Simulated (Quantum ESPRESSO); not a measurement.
# GaP under biaxial strain, [001] free

How do the gap, the valleys and the masses of GaP change in a film strained to its substrate, grown along [001]? The cell was relaxed beforehand at this level; its volume lies 3.2 % over that of the starting entry.

Calculated with Quantum ESPRESSO 7.5; DFT PBE, spin-orbit coupling, plane waves, PseudoDojo fully relativistic norm-conserving pseudopotentials, table fr-pbe-0.4-standard.

## (1) The starting structure

It takes space group F-43m (No. 216, cubic). Conventional cell: a = 5.508 Å, b = 5.508 Å, c = 5.508 Å, α = 90.00°, β = 90.00°, γ = 90.00°. Ga has 4 P at 2.39 Å nearest. Nearest to P lie 4 Ga at 2.39 Å. Farther neighbours are not listed.

## (2) Ground state

The ground state of the cell from which the strained cells are made.

Input file scf.in:

```
&control
   calculation = 'scf'
   prefix = 'x'
   outdir = './tmp'
   pseudo_dir = './pseudo'
   tprnfor = .true.
   tstress = .true.
/
&system
   ibrav = 0
   nat = 2
   ntyp = 2
   ecutwfc = 80.0
   occupations = 'fixed'
   nbnd = 22
   noncolin = .true.
   lspinorb = .true.
/
&electrons
   conv_thr = 1.0d-12
   mixing_beta = 0.7
   electron_maxstep = 100
/
ATOMIC_SPECIES
 Ga     69.7230  Ga.upf
 P      30.9738  P.upf
CELL_PARAMETERS angstrom
     0.000000000    2.753991312    2.753991312
     2.753991312    0.000000000    2.753991312
     2.753991312    2.753991312    0.000000000
ATOMIC_POSITIONS crystal
 Ga     0.000000000   0.000000000   0.000000000
 P      0.750000000   0.750000000   0.750000000
K_POINTS automatic
 6 6 6 0 0 0
```

The run is started by

```console
OMP_NUM_THREADS=1 mpirun -n 4 pw.x -nk 4 -in scf.in > scf.out
```

The log of the run:

```text
Program PWSCF v.7.5

     This program is part of the open-source Quantum ESPRESSO suite
     for quantum simulation of materials; please cite
         "P. Giannozzi et al., J. Phys.:Condens. Matter 21 395502 (2009);
         "P. Giannozzi et al., J. Phys.:Condens. Matter 29 465901 (2017);
         "P. Giannozzi et al., J. Chem. Phys. 152 154105 (2020);
     in publications or presentations arising from this work. More details at

     Message from routine setup:
[...]
Total force =     0.000000     Total SCF correction =     0.000000

     Computing stress (Cartesian axis) and pressure

          total   stress  (Ry/bohr**3)                   (kbar)     P=        0.37
[...]
-0.00000000   0.00000250  -0.00000000           -0.00        0.37       -0.00
  -0.00000000  -0.00000000   0.00000250           -0.00       -0.00        0.37

     Writing all to output data dir ./tmp/x.save/ :
     XML data file, charge density, pseudopotentials, collected wavefunctions

   JOB DONE.
[key lines of the parts left out:]
!    total energy              =    -166.83288097 Ry
convergence has been achieved in  12 iterations
```

Wall time 37 s (4 MPI ranks of Intel Xeon at 2.70GHz, shared host); peak memory 0.14 GiB; 2.5 min of CPU time.

Numbers from this step:

| Item | Value |
| --- | --- |
| free energy | -2269.8770 eV |
| energy per atom | -1134.9385 eV |
| volume per atom | 20.89 Å³ |
| pressure | 0.037 GPa |
| gap on the ground-state mesh | 1.533 eV |

At this level the gap is 1.53 eV on the k-mesh of the self-consistent run, which can miss the band edges.

## (3) Cell, strain +0 %

The unstrained member of the series.

scf.in, as its differences from that of step 2:

```diff
@@ -13,4 +13,5 @@
    ecutwfc = 80.0
-   occupations = 'fixed'
-   nbnd = 22
+   occupations = 'smearing'
+   smearing = 'gaussian'
+   degauss = 0.001
    noncolin = .true.
@@ -19,3 +20,3 @@
 &electrons
-   conv_thr = 1.0d-12
+   conv_thr = 1.0d-10
    mixing_beta = 0.7
@@ -27,4 +28,4 @@
 CELL_PARAMETERS angstrom
-     0.000000000    2.753991312    2.753991312
-     2.753991312    0.000000000    2.753991312
+     0.000000000    2.753991312    2.754688990
+     2.753991312    0.000000000    2.754688990
      2.753991312    2.753991312    0.000000000
```

The log of the run:

```text
[banner, memory and clock lines left out]
Program PWSCF v.7.5

     Message from routine setup:
     using ibrav=0 with symmetry is DISCOURAGED, use correct ibrav instead

     G-vector sticks info

     bravais-lattice index     =            0
     lattice parameter (alat)  =       7.3609  a.u.
     unit-cell volume          =     281.9839 (a.u.)^3
     number of atoms/cell      =            2
     number of atomic types    =            2
[...]
Total force =     0.000000     Total SCF correction =     0.000000

     Computing stress (Cartesian axis) and pressure

          total   stress  (Ry/bohr**3)                   (kbar)     P=        0.19
   0.00000168  -0.00000000   0.00000000            0.25       -0.00        0.00
  -0.00000000   0.00000168   0.00000000           -0.00        0.25        0.00
   0.00000000   0.00000000   0.00000043            0.00        0.00        0.06

     XML data file, charge density, pseudopotentials, collected wavefunctions
[key lines of the parts left out:]
!    total energy              =    -166.83288124 Ry
the Fermi energy is     8.1801 ev
convergence has been achieved in   9 iterations
```

It took 53 s on 4 MPI ranks; peak memory 0.15 GiB; 3.5 min of CPU time.

The pressure is 0.02 GPa.

The run ends at a pressure of 0.02 GPa.

## (4) Band edges, strain +0 %

Central differences along 13 directions give the curvature at each extremum. Two step lengths are used, which the caption names.

Input file bands.in:

```
&control
  verbosity = 'high'
   calculation = 'bands'
   prefix = 'x'
   outdir = './tmp'
   pseudo_dir = './pseudo'
/
&system
  nbnd = 34
   ibrav = 0
   nat = 2
   ntyp = 2
   ecutwfc = 80.0
   occupations = 'smearing'
   smearing = 'gaussian'
   degauss = 0.001
   noncolin = .true.
   lspinorb = .true.
/
&electrons
  diago_full_acc = .true.
  diago_thr_init = 1.0d-9
   conv_thr = 1.0d-10
   mixing_beta = 0.7
   electron_maxstep = 100
/
ATOMIC_SPECIES
 Ga     69.7230  Ga.upf
 P      30.9738  P.upf
CELL_PARAMETERS angstrom
     0.000000000    2.753991312    2.754688990
     2.753991312    0.000000000    2.754688990
     2.753991312    2.753991312    0.000000000
ATOMIC_POSITIONS crystal
 Ga     0.000000000   0.000000000   0.000000000
 P      0.750000000   0.750000000   0.750000000
K_POINTS crystal
 212
   0.000000000  0.000000000  0.000000000 1
   0.000000000  0.003506491  0.003506491 1
   0.003506491  0.000000000  0.003506491 1
   0.003507379  0.003507379  0.000000000 1
   0.002479463  0.002479463  0.004958927 1
  -0.002479463  0.002479463  0.000000000 1
   0.002480091  0.004959555  0.002479463 1
  -0.002480091 -0.000000628  0.002479463 1
      [... 204 more points cut here ...]
```

The run is started by

```console
OMP_NUM_THREADS=1 mpirun -n 4 pw.x -nk 4 -in bands.in > bands.out
```

The log of the run:

```text
[banner, memory and clock lines left out]
Program PWSCF v.7.5

     Atomic positions and unit cell read from directory:
     ./tmp/x.save/

     Message from routine setup:
     using ibrav=0 with symmetry is DISCOURAGED, use correct ibrav instead

     G-vector sticks info

     bravais-lattice index     =            0
     lattice parameter (alat)  =       7.3609  a.u.
     unit-cell volume          =     281.9839 (a.u.)^3
     number of atoms/cell      =            2
     number of atomic types    =            2
     number of electrons       =        18.00
[...]
k = 0.0050 0.0000-0.0000 (  3479 PWs)   bands (ev):

[...]
19.5462  19.5463

          k = 0.0000 0.0050-0.0000 (  3479 PWs)   bands (ev):

[...]
19.5462  19.5463

          k = 0.0000 0.0000 0.0050 (  3479 PWs)   bands (ev):

[...]
19.5464  19.5464

     [... levels at further points cut ...]
          k = 0.0107-0.0107-0.0107 (  3463 PWs)   bands (ev):

[...]
7.2350   7.2355   8.8030   8.8030  10.9977  10.9978  11.1621  11.1622
    11.1639  11.1640  15.9014  15.9014  16.8779  16.8792  16.8825  16.8837
    19.5438  19.5441

     XML data file, pseudopotentials, collected wavefunctions
```

Elapsed: 3.5 min, on 4 MPI ranks; peak memory 0.09 GiB; 14 min of CPU time.

Principal masses from central differences at 0.008 and 0.03 1/Å; none where several bands meet, where no mass tensor could be fitted or where the gap at the point is too small for a parabola; 0.04 and 0.08 1/Å away from Γ, extrapolated to zero step, since the plane-wave count jumps with k. Band extrema:

```csv
band,point,k1,k2,k3,valleys in the zone,degeneracy,E - E_VBM (eV),direct gap there (eV),m1 (m_e),m2 (m_e),m3 (m_e),DOS mass of one valley (m_e),conductivity mass (m_e),non-parabolicity (1/eV)
conduction,Γ,0,0,0,1,2,1.53,1.53,0.0992,0.0992,0.0992,0.0992,0.0992,0.85
conduction,"(0,0,-0.5)",0,0,-0.5,4,2,1.545,2.612,0.133,0.134,1.79,0.317,0.193,-
conduction,"(0,0.42,0.42)",0,0.4236,0.4236,6,2,1.613,4.11,0.232,0.232,1.01,0.379,0.312,-
valence,Γ,0,0,0,1,4,0,1.53,-,-,-,-,-,-
```

The gap is 1.530 eV.

## (5) Cell, strain -0.5 %

The strain in the plane is imposed. The free axis is adjusted in a few runs until its stress vanishes, with the ions relaxed where symmetry leaves them free; the last run is shown.

The cell differs from the one that the last finished run ended in (c 3.895 → 3.875 Å, γ 60.0 → 59.7°; other edges change by under 0.2 %).

scf.in, as its differences from that of step 3:

```diff
@@ -28,5 +28,5 @@
 CELL_PARAMETERS angstrom
-     0.000000000    2.753991312    2.754688990
-     2.753991312    0.000000000    2.754688990
-     2.753991312    2.753991312    0.000000000
+     0.000000000    2.740221355    2.766241043
+     2.740221355    0.000000000    2.766241043
+     2.740221355    2.740221355    0.000000000
 ATOMIC_POSITIONS crystal
```

The run is started by

```console
OMP_NUM_THREADS=1 mpirun -n 4 pw.x -nk 4 -in scf.in > scf.out
```

The log of the run:

```text
[banner, memory and clock lines left out]
Program PWSCF v.7.5

     Message from routine setup:
     using ibrav=0 with symmetry is DISCOURAGED, use correct ibrav instead

     G-vector sticks info

     bravais-lattice index     =            0
     lattice parameter (alat)  =       7.3580  a.u.
     unit-cell volume          =     280.3418 (a.u.)^3
     number of atoms/cell      =            2
     number of atomic types    =            2
[...]
Total force =     0.000000     Total SCF correction =     0.000000

     Computing stress (Cartesian axis) and pressure

          total   stress  (Ry/bohr**3)                   (kbar)     P=        4.73
   0.00004807  -0.00000000  -0.00000000            7.07       -0.00       -0.00
   0.00000000   0.00004807  -0.00000000            0.00        7.07       -0.00
  -0.00000000   0.00000000   0.00000037           -0.00        0.00        0.06

     XML data file, charge density, pseudopotentials, collected wavefunctions
[key lines of the parts left out:]
!    total energy              =    -166.83280924 Ry
the Fermi energy is     8.2800 ev
convergence has been achieved in   9 iterations
```

Run time: 42 s. Hardware: 4 MPI ranks; peak memory 0.15 GiB.

With a free strain of +0.45 %, built into this cell, the stress on the free axis is gone.

## (6) Band edges, strain -0.5 %

Input file bands.in:

```
&control
  verbosity = 'high'
   calculation = 'bands'
   prefix = 'x'
   outdir = './tmp'
   pseudo_dir = './pseudo'
/
&system
  nbnd = 34
   ibrav = 0
   nat = 2
   ntyp = 2
   ecutwfc = 80.0
   occupations = 'smearing'
   smearing = 'gaussian'
   degauss = 0.001
   noncolin = .true.
   lspinorb = .true.
/
&electrons
  diago_full_acc = .true.
  diago_thr_init = 1.0d-9
   conv_thr = 1.0d-10
   mixing_beta = 0.7
   electron_maxstep = 100
/
ATOMIC_SPECIES
 Ga     69.7230  Ga.upf
 P      30.9738  P.upf
CELL_PARAMETERS angstrom
     0.000000000    2.740221355    2.766241043
     2.740221355    0.000000000    2.766241043
     2.740221355    2.740221355    0.000000000
ATOMIC_POSITIONS crystal
 Ga     0.000000000   0.000000000   0.000000000
 P      0.750000000   0.750000000   0.750000000
K_POINTS crystal
 212
   0.000000000  0.000000000  0.000000000 1
   0.000000000  0.003488958  0.003488958 1
   0.003488958  0.000000000  0.003488958 1
   0.003522087  0.003522087  0.000000000 1
   0.002467066  0.002467066  0.004934132 1
  -0.002467066  0.002467066  0.000000000 1
   0.002490492  0.004957558  0.002467066 1
  -0.002490492 -0.000023426  0.002467066 1
      [... 204 more points cut here ...]
```

The run is started by

```console
OMP_NUM_THREADS=1 mpirun -n 4 pw.x -nk 4 -in bands.in > bands.out
```

The log of the run:

```text
[banner, memory and clock lines left out]
Program PWSCF v.7.5

     Atomic positions and unit cell read from directory:
     ./tmp/x.save/

     Message from routine setup:
     using ibrav=0 with symmetry is DISCOURAGED, use correct ibrav instead

     G-vector sticks info

     bravais-lattice index     =            0
     lattice parameter (alat)  =       7.3580  a.u.
     unit-cell volume          =     280.3418 (a.u.)^3
     number of atoms/cell      =            2
     number of atomic types    =            2
     number of electrons       =        18.00
[...]
k = 0.0050 0.0000-0.0000 (  3415 PWs)   bands (ev):

[...]
19.4964  19.4968

          k = 0.0000 0.0050-0.0000 (  3415 PWs)   bands (ev):

[...]
19.4964  19.4968

          k =-0.0000-0.0000 0.0050 (  3415 PWs)   bands (ev):

[...]
19.4980  19.4980

     [... levels at further points cut ...]
          k = 0.0107-0.0107-0.0107 (  3416 PWs)   bands (ev):

[...]
7.3196   7.3200   8.9236   8.9236  11.0694  11.0731  11.2304  11.2307
    11.2434  11.2466  16.0001  16.0001  16.8792  16.8804  17.0453  17.0466
    19.5065  19.5078

     XML data file, pseudopotentials, collected wavefunctions
```

It took 2.9 min on 4 MPI ranks; peak memory 0.12 GiB.

Principal masses from central differences at 0.008 and 0.03 1/Å; none where several bands meet, where no mass tensor could be fitted or where the gap at the point is too small for a parabola; 0.04 and 0.08 1/Å away from Γ, extrapolated to zero step, since the plane-wave count jumps with k; none for the valence maximum, since another band lies close below it and the curvature changes within a few kT or between the two step lengths. Band extrema:

```csv
band,point,k1,k2,k3,valleys in the zone,degeneracy,E - E_VBM (eV),direct gap there (eV),m1 (m_e),m2 (m_e),m3 (m_e),DOS mass of one valley (m_e),conductivity mass (m_e),non-parabolicity (1/eV)
conduction,Γ,0,0,0,1,2,1.56,1.56,0.101,0.101,0.102,0.102,0.102,0.84
conduction,"(0,0.5,0)",0,0.5,0,4,2,1.544,2.618,0.131,0.137,1.79,0.318,0.194,-
conduction,"(0,0.42,0.42)",0,0.4244,0.4244,4,2,1.56,4.113,0.231,0.233,1,0.378,0.312,-
valence,Γ,0,0,0,1,2,0,1.56,-,-,-,-,-,-
```

The gap is 1.544 eV, +14 meV against the first member of the series.

## (7) Cell, strain +0.5 %

The cell differs from the one that the last finished run ended in (c 3.875 → 3.914 Å, α 60.2 → 59.9°, β 60.2 → 59.9°, γ 59.7 → 60.3°; other edges change by under 0.2 %).

scf.in, as its differences from that of step 5:

```diff
@@ -28,5 +28,5 @@
 CELL_PARAMETERS angstrom
-     0.000000000    2.740221355    2.766241043
-     2.740221355    0.000000000    2.766241043
-     2.740221355    2.740221355    0.000000000
+     0.000000000    2.767761269    2.743170350
+     2.767761269    0.000000000    2.743170350
+     2.767761269    2.767761269    0.000000000
 ATOMIC_POSITIONS crystal
```

The run is started by

```console
OMP_NUM_THREADS=1 mpirun -n 4 pw.x -nk 4 -in scf.in > scf.out
```

The log of the run:

```text
[banner, memory and clock lines left out]
Program PWSCF v.7.5

     Message from routine setup:
     using ibrav=0 with symmetry is DISCOURAGED, use correct ibrav instead

     G-vector sticks info

     bravais-lattice index     =            0
     lattice parameter (alat)  =       7.3640  a.u.
     unit-cell volume          =     283.6199 (a.u.)^3
     number of atoms/cell      =            2
     number of atomic types    =            2
[...]
Total force =     0.000000     Total SCF correction =     0.000000

     Computing stress (Cartesian axis) and pressure

          total   stress  (Ry/bohr**3)                   (kbar)     P=       -4.23
  -0.00004321  -0.00000000   0.00000000           -6.36       -0.00        0.00
  -0.00000000  -0.00004321   0.00000000           -0.00       -6.36        0.00
   0.00000000   0.00000000   0.00000023            0.00        0.00        0.03

     XML data file, charge density, pseudopotentials, collected wavefunctions
[key lines of the parts left out:]
!    total energy              =    -166.83282500 Ry
the Fermi energy is     8.0812 ev
convergence has been achieved in   9 iterations
```

Elapsed: 30 s, on 4 MPI ranks; peak memory 0.16 GiB.

With a free strain of -0.39 %, built into this cell, the stress on the free axis is gone.

## (8) Band edges, strain +0.5 %

Input file bands.in:

```
&control
  verbosity = 'high'
   calculation = 'bands'
   prefix = 'x'
   outdir = './tmp'
   pseudo_dir = './pseudo'
/
&system
  nbnd = 34
   ibrav = 0
   nat = 2
   ntyp = 2
   ecutwfc = 80.0
   occupations = 'smearing'
   smearing = 'gaussian'
   degauss = 0.001
   noncolin = .true.
   lspinorb = .true.
/
&electrons
  diago_full_acc = .true.
  diago_thr_init = 1.0d-9
   conv_thr = 1.0d-10
   mixing_beta = 0.7
   electron_maxstep = 100
/
ATOMIC_SPECIES
 Ga     69.7230  Ga.upf
 P      30.9738  P.upf
CELL_PARAMETERS angstrom
     0.000000000    2.767761269    2.743170350
     2.767761269    0.000000000    2.743170350
     2.767761269    2.767761269    0.000000000
ATOMIC_POSITIONS crystal
 Ga     0.000000000   0.000000000   0.000000000
 P      0.750000000   0.750000000   0.750000000
K_POINTS crystal
 265
   0.000000000  0.000000000  0.000000000 1
   0.000000000  0.003524023  0.003524023 1
   0.003524023  0.000000000  0.003524023 1
   0.003492713  0.003492713  0.000000000 1
   0.002491861  0.002491861  0.004983721 1
  -0.002491861  0.002491861  0.000000000 1
   0.002469721  0.004961582  0.002491861 1
  -0.002469721  0.000022140  0.002491861 1
      [... 257 more points cut here ...]
```

The run is started by

```console
OMP_NUM_THREADS=1 mpirun -n 4 pw.x -nk 4 -in bands.in > bands.out
```

The log of the run:

```text
[banner, memory and clock lines left out]
Program PWSCF v.7.5

     Atomic positions and unit cell read from directory:
     ./tmp/x.save/

     Message from routine setup:
     using ibrav=0 with symmetry is DISCOURAGED, use correct ibrav instead

     G-vector sticks info

     bravais-lattice index     =            0
     lattice parameter (alat)  =       7.3640  a.u.
     unit-cell volume          =     283.6199 (a.u.)^3
     number of atoms/cell      =            2
     number of atomic types    =            2
     number of electrons       =        18.00
[...]
k = 0.0050-0.0000-0.0000 (  3455 PWs)   bands (ev):

[...]
19.3889  19.3895

          k =-0.0000 0.0050-0.0000 (  3455 PWs)   bands (ev):

[...]
19.3889  19.3895

          k =-0.0000-0.0000 0.0050 (  3455 PWs)   bands (ev):

[...]
19.3886  19.3886

     [... levels at further points cut ...]
          k = 0.0286-0.0286 0.5701 (  3418 PWs)   bands (ev):

[...]
4.7126   4.7150   8.8093   8.8129   9.4986   9.5010  16.0700  16.0874
    16.2318  16.2405  17.3322  17.3358  18.9560  18.9572  20.8706  20.8935
    21.1095  21.1124

     XML data file, pseudopotentials, collected wavefunctions
```

Wall time 5.6 min (4 MPI ranks); peak memory 0.12 GiB.

Principal masses from central differences at 0.008 and 0.03 1/Å; none where several bands meet, where no mass tensor could be fitted or where the gap at the point is too small for a parabola; 0.04 and 0.08 1/Å away from Γ, extrapolated to zero step, since the plane-wave count jumps with k; none for the valence maximum, since another band lies close below it and the curvature changes within a few kT or between the two step lengths. Band extrema:

```csv
band,point,k1,k2,k3,valleys in the zone,degeneracy,E - E_VBM (eV),direct gap there (eV),m1 (m_e),m2 (m_e),m3 (m_e),DOS mass of one valley (m_e),conductivity mass (m_e),non-parabolicity (1/eV)
conduction,Γ,0,0,0,1,2,1.462,1.462,0.0962,0.0969,0.0969,0.0967,0.0967,0.86
conduction,"(0,0.5,0)",0,0.5,0,4,2,1.505,2.57,0.131,0.136,1.79,0.316,0.193,-
conduction,"(0,0.43,0.43)",0,0.4253,0.4253,4,2,1.627,4.109,0.232,0.234,1.02,0.381,0.314,-
valence,Γ,0,0,0,1,2,0,1.462,-,-,-,-,-,-
conduction,"(0.42,0.42,0)",0.4215,0.4215,0,2,2,1.551,4.083,0.233,0.233,0.977,0.376,0.312,-
```

The gap is 1.462 eV, -68 meV against the first member of the series.

(Continued in part 2 of 3.)

[Launcher and loader lines and one remark on files are left out of these logs.]

[Logs are printed without paths, hosts, clocks, repeated set-up lines and the standing remarks that a program may print on its own settings, such as how far it seeks lower states.]

[Hosts, paths, dates, database ids (printed as entryN), source tags and the programs' standing remarks are cut or masked in the printed files.]
